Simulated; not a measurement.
The system is LiBr (Fm-3m), space group Fm-3m.

```
Li Br
1.0
     0.00000    2.75540    2.75540
     2.75540    0.00000    2.75540
     2.75540    2.75540    0.00000
Li Br
1 1
Direct
  0.00000 0.00000 0.00000
  0.50000 0.50000 0.50000
```

Level of theory: DFT PBE, scalar-relativistic, plane waves, PAW. Settings: cutoff 420 eV, 12×12×12 k-mesh, 2×2×2 q-mesh, fixed occupations.

Question: Give the static dielectric tensor (ions relaxed, fixed cell) at this level of theory.

Cubic symmetry reduces a second-rank tensor to one number. Polar modes add to the electronic screening, so the static value lies above ε∞ (3.41 on average), here by 14.27. The static dielectric tensor (ions relaxed, fixed cell) is isotropic, 17.68.

Static dielectric tensor (ions relaxed, fixed cell):

```
17.68  0.00  0.00
 0.00 17.68  0.00
 0.00  0.00 17.68
```

Cost of the run (DFPT phonons, PBE, LiBr, 2 atoms, k-mesh 12×12×12, cutoff 420 eV, q-mesh 2×2×2): 18 s of wall time on 4 threads of Arm Neoverse V2, shared host.

[Logs are printed without paths, hosts, clocks, repeated set-up lines and the standing remarks that a program may print on its own settings, such as how far it seeks lower states.]

[Hosts, paths, dates, database ids (printed as entryN), source tags and the programs' standing remarks are cut or masked in the printed files.]
